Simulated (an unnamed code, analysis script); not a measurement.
# Exchange couplings and Curie-Weiss temperature of MnO from two spin-spiral energies

## Problem

In cubic MnO (space group Fm-3m) the Mn ions form a face-centred cubic lattice. Each has 12 Mn neighbours in the first shell and 6 in the second, the latter reached in a straight line through an oxygen ion. Anyone who wants to simulate the magnetism of this oxide at finite temperature needs the coupling of each shell, but a density-functional calculation delivers only total energies. Spin spirals close the gap, because their energies sample the Fourier transform of the exchange.

The energies of two flat spirals, relative to the parallel state, are given below. They were computed with PBE+U in the measured cubic cell, with the starting structure taken from the Crystallography Open Database.

| quantity | symbol | value | unit | origin |
| --- | --- | --- | --- | --- |
| E(q_A) − E(0) per Mn atom | $\Delta E_A$ | −57.04 | meV | computed [1] |
| E(q_B) − E(0) per Mn atom | $\Delta E_B$ | −57.10 | meV | computed [1] |
| cone angle of the spiral | $\theta$ | 90 | degrees | set in the calculation |

[1] Computed: unnamed code, PBE+U (U − J: Mn 2 eV), k mesh 8×8×8, smearing 0.05 eV, self-consistent spin spirals (generalised Bloch theorem), no spin-orbit coupling.

Constants: $k_B$ = 8.6173×10⁻⁵ eV/K.

(a) Express the energy of a spiral through the couplings of the Mn shells.

(b) Find the couplings $J_1$ and $J_2$ of the two nearest shells.

(c) Predict the energy of a third spiral, with $q_C=(1/2,1/4,1/2)$ in units of the primitive reciprocal lattice.

(d) Find the Curie-Weiss temperature of the model.

(e) Compare the prediction of (c) with a direct calculation, and judge what the two-shell model leaves out.

## Solution

### Energy of a spiral

Assume that the Mn moments have fixed length and interact only in pairs, through the angle between them:

$$E=-\sum_{i\neq j}J_{ij}\,\mathbf e_i\cdot\mathbf e_j .$$

The $\mathbf e_i$ are unit vectors, each pair is counted twice, and $J>0$ favours parallel moments. In a spiral with cone angle $\theta$,

$$\mathbf e_i=(\sin\theta\cos\mathbf q\cdot\mathbf R_i,\ \sin\theta\sin\mathbf q\cdot\mathbf R_i,\ \cos\theta),$$

$$\mathbf e_i\cdot\mathbf e_j=\cos^2\theta+\sin^2\theta\cos\mathbf q\cdot\mathbf R_{ij}.$$

Subtracting the parallel state gives, per Mn atom,

$$\Delta E(\mathbf q)=\sin^2\theta\sum_n J_n f_n(\mathbf q),\qquad f_n(\mathbf q)=\sum_{\mathbf R\in n}\left[1-\cos\mathbf q\cdot\mathbf R\right].$$

The second approximation is to keep only $n=1$ and $n=2$.

The sums $f_n$ follow by counting neighbours. In Cartesian axes, and in units of $2\pi/a$, the three wave vectors are $q_A=(0,\tfrac12,0)$, $q_B=(\tfrac14,\tfrac14,-\tfrac14)$ and $q_C=(\tfrac14,\tfrac34,\tfrac14)$. At $q_A$, eight nearest neighbours have $y=\pm a/2$ and are turned by 90°, so each contributes 1; the other four contribute nothing. In the second shell only the two neighbours at $y=\pm a$ are turned, by 180°, and each contributes 2.

Lattice sums f_n(q) = Σ over the shell of [1 − cos(q·R)]; q in units of the primitive reciprocal lattice (from the cell):

| point | q | f_1 (12 at 3.14 Å) | f_2 (6 at 4.45 Å) | f_3 (24 at 5.45 Å) |
| --- | --- | --- | --- | --- |
| A | (1/4, 0, 1/4) | 8.000 | 4.000 | 32.00 |
| B | (0, 0, 1/4) | 6.000 | 6.000 | 24.00 |
| C | (1/2, 1/4, 1/2) | 14.00 | 6.000 | 24.00 |

### Couplings of the two shells

For $\theta=90^\circ$, $\sin^2\theta=1.000$. The two energies give

$$8J_1+4J_2=\Delta E_A,\qquad 6J_1+6J_2=\Delta E_B,$$

with determinant $D=8.000\times6.000-4.000\times6.000=24.00$. Hence

$$J_1=\frac{6\,\Delta E_A-4\,\Delta E_B}{D}=\frac{6.000\times(-57.04)-4.000\times(-57.10)}{24.00}=-4.743\ \text{meV},$$

$$J_2=\frac{8\,\Delta E_B-6\,\Delta E_A}{D}=\frac{8.000\times(-57.10)-6.000\times(-57.04)}{24.00}=-4.773\ \text{meV}.$$

Both couplings are antiferromagnetic, and the parallel state is unstable towards either spiral.

### Energy of the third spiral

$$\Delta E_C=14J_1+6J_2=14.00\times(-4.743)+6.000\times(-4.773)=-95.04\ \text{meV}.$$

### Curie-Weiss temperature

Well above the ordering temperature, a moment feels the mean field $2J(0)\langle\mathbf e\rangle$, where $J(0)=12J_1+6J_2$. The factor 2 comes from counting each pair twice. A classical unit vector responds to a weak field $h$ with $\langle e\rangle=h/(3k_BT)$, so

$$k_B\theta_{CW}=\tfrac23J(0).$$

With the couplings found above,

$$J(0)=12\times(-4.743)+6\times(-4.773)=-85.55\ \text{meV},$$

$$\theta_{CW}=\frac{2\times(-85.55\times10^{-3}\ \text{eV})}{3\times8.6173\times10^{-5}\ \text{eV/K}}=-662\ \text{K}.$$

Spiral B has no influence on this result. At $q_A$ the sums 8 and 4 are two thirds of the neighbour numbers 12 and 6, so in the two-shell model $k_B\theta_{CW}=\Delta E_A$ exactly.

### The prediction against a direct calculation

| quantity | estimate | reference | unit | estimate less reference |
| --- | --- | --- | --- | --- |
| E(q_C) − E(0) per Mn atom | −95.04 | −93.50 (a) | meV | −1.5 (−1.6 %) |

(a) Full calculation, as in [1].

The reference is a self-consistent spiral at the same PBE+U level. It therefore tests the two-shell pair model, not the functional. The prediction is too low by 1.5 meV, or 1.6 % of the reference.

A neglected third shell can be weighed with the last column of the table of sums. Eliminating the couplings gives

$$\Delta E_C=2\,\Delta E_A-\tfrac13\Delta E_B .$$

A coupling $J_3$ adds $2\times32\,J_3-\tfrac13\times24\,J_3=56J_3$ to this prediction, but only $24J_3$ to the true energy. The excess of $32J_3$ equals the miss if $J_3$ is about −0.05 meV, one hundredth of $J_1$. So small a value is plausible in an oxide such as MnO, where exchange dies out within a few shells. The fitted $J_1$ would then contain $4J_3$, about −0.2 meV, so the near equality of $J_1$ and $J_2$ should not be read as exact.

The miss does not prove that this is the cause. Flat spirals turn neighbours by large angles, and a term $-B_n(\mathbf e_i\cdot\mathbf e_j)^2$ in each shell would also matter. It acts on neighbours at right angles, which number 8, 6 and 6 in the first shell and 0, 6 and 6 in the second, for A, B and C. The resulting excess is $8(B_1-B_2)$, and a difference of about −0.2 meV would suffice. The full calculation also shows two departures from the assumptions of the model: the Mn moment is about 1 % shorter in spiral C than in the parallel state, and the parallel state is not quite insulating at this $U-J$, since its bands overlap slightly. One miss cannot separate these possible causes.

### What limits the accuracy

The limiting input is $\Delta E_A$. An error of 1 meV in it moves $\Delta E_C$ by 2 meV and $\theta_{CW}$ by about 12 K; the same error in $\Delta E_B$ moves $\Delta E_C$ by only a third of a meV.

The larger doubt in $\Delta E_A$ comes from the chosen $U-J$. In the half-filled shell of Mn²⁺, an electron can hop virtually to a neighbouring Mn ion only if the moments are not parallel. With hopping amplitude $t$ and energy cost $W$, second-order perturbation theory gives a gain proportional to $t^2/W$, so the couplings and $\theta_{CW}$ scale roughly as $1/W$. The cost $W$ is several eV and grows with $U-J$. The value of 2 eV used here is on the low side for such an oxide, and the couplings are probably too strong by some tens of per cent.

The classical treatment errs the other way. For a quantum spin, the mean square of a component of $\mathbf e=\mathbf S/S$ is $(S+1)/(3S)$ instead of $1/3$. With $S=5/2$ this enlarges $|\theta_{CW}|$ by a factor $7/5$. The value of −662 K thus belongs to the classical model, and any closeness to a measured Curie-Weiss temperature would owe something to the cancellation of these two errors.

Measured cost of this study's runs, whether or not they are used above (unnamed code, PBE+U, spin spiral, MnO, 2 atoms, k-mesh 8×8×8, cutoff 420 eV), all on 1 thread of Arm Neoverse V2, shared host:

| run | runs | wall time |
| --- | --- | --- |
| SCF, from a saved state | 5 | 43 s to 7.5 min each |
| SCF, from a saved state (stopped at its time limit) | 2 | 17 min each |

Each time is that of one step. Some steps read the files of earlier runs, which need not all be listed here.
